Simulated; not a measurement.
# GaSb (F-43m): stress along the axis against strain, fitted and tested on a withheld row

The database entry behind the starting cell differs from later determinations by our own check (about 0.4 % long), so it need not match the best structure at ambient conditions.

System: GaSb (F-43m), 1 Ga and 1 Sb in the cell. From the study “GaSb (F-43m): modes against uniaxial strain along [110]”.

Method: DFT r2SCAN, scalar-relativistic, plane waves, PAW; PAW set soft_1. Settings shared by all rows: cutoff 500 eV, Gaussian occupations, smearing width 0.02 eV. Spin-orbit coupling is left out, which can matter for the heavy elements here. The PAW files were made for PBE; the program adapts parts of them to the functional of the run, but their partial waves stay those of PBE, an approximation that was not tested in this session. Only the zone centre was solved, so an instability at another wavevector cannot show here. The k mesh is shifted off Γ, so the gap on the mesh misses a band edge that lies there. The shift also lowers the symmetry that the program can use, which splits degenerate modes slightly; labels are left out.

Stress is positive in compression; energies are extrapolated to zero smearing, and E0 is that at rest; the edges not held and the atoms are relaxed in each cell; all runs use 12×12×12 k points and Gaussian smearing of 0.02 eV.

Computed values, one withheld:

```csv
strain (%),stress along the axis (GPa)
-4,3.973
-3,2.899
-2,?
-1,0.911
0,-0.010
1,-0.875
2,-1.695
3,-2.466
4,-3.192
```

Fit the rows given and predict the stress along the axis at strain = -2 %.

**Law.** Hooke's law makes the stress proportional to the strain at first, and higher-order elasticity bends the line, so a cubic is fitted; stress is positive in compression. In symbols, σ = c0 + c1 x + c2 x² + c3 x³, x in %, with stress along the axis in GPa.

**Fit.** Least squares on 8 rows gives c0 = -0.0079498, c1 = -0.89253, c2 = 0.024914 and c3 = -1.9203e-4.

```
strain (%)  computed      fit  computed − fit
        -4     3.973   3.9731         -0.0001
        -3     2.899   2.8991         -0.0001
        -1     0.911   0.9097          0.0013
         0    -0.010  -0.0079         -0.0021
         1    -0.875  -0.8758          0.0008
         2    -1.695  -1.6949         -0.0001
         3    -2.466  -2.4665          0.0005
         4    -3.192  -3.1917         -0.0003
```

The slope at zero strain gives a Young’s modulus of −100 c1 = 89.3 GPa along [110].

**Prediction.** At strain = -2 % the law predicts 1.8783 GPa. The computed value is 1.879 GPa, within one unit of its last digit of the prediction. The row lies between fitted rows, so this is an interpolation. The miss is of the size of the rounding of the printed values.

Measured cost of this study's runs, whether or not they are used above (r2SCAN, GaSb, 2 atoms, cutoff 500 eV), all on 4 threads of Arm Neoverse V2, shared host:

| run | k-mesh | runs | wall time |
| --- | --- | --- | --- |
| cell relaxation | 10×10×10 | 1 | 13 s |
| cell relaxation | 12×12×12 | 9 | 34 s to 2.7 min each |
| DFPT phonons | 12×12×12 | 9 | 2.1 to 6.9 min each |

[Logs are printed without paths, hosts, clocks, repeated set-up lines and the standing remarks that a program may print on its own settings, such as how far it seeks lower states.]

[Hosts, paths, dates, database ids (printed as entryN), source tags and the programs' standing remarks are cut or masked in the printed files.]
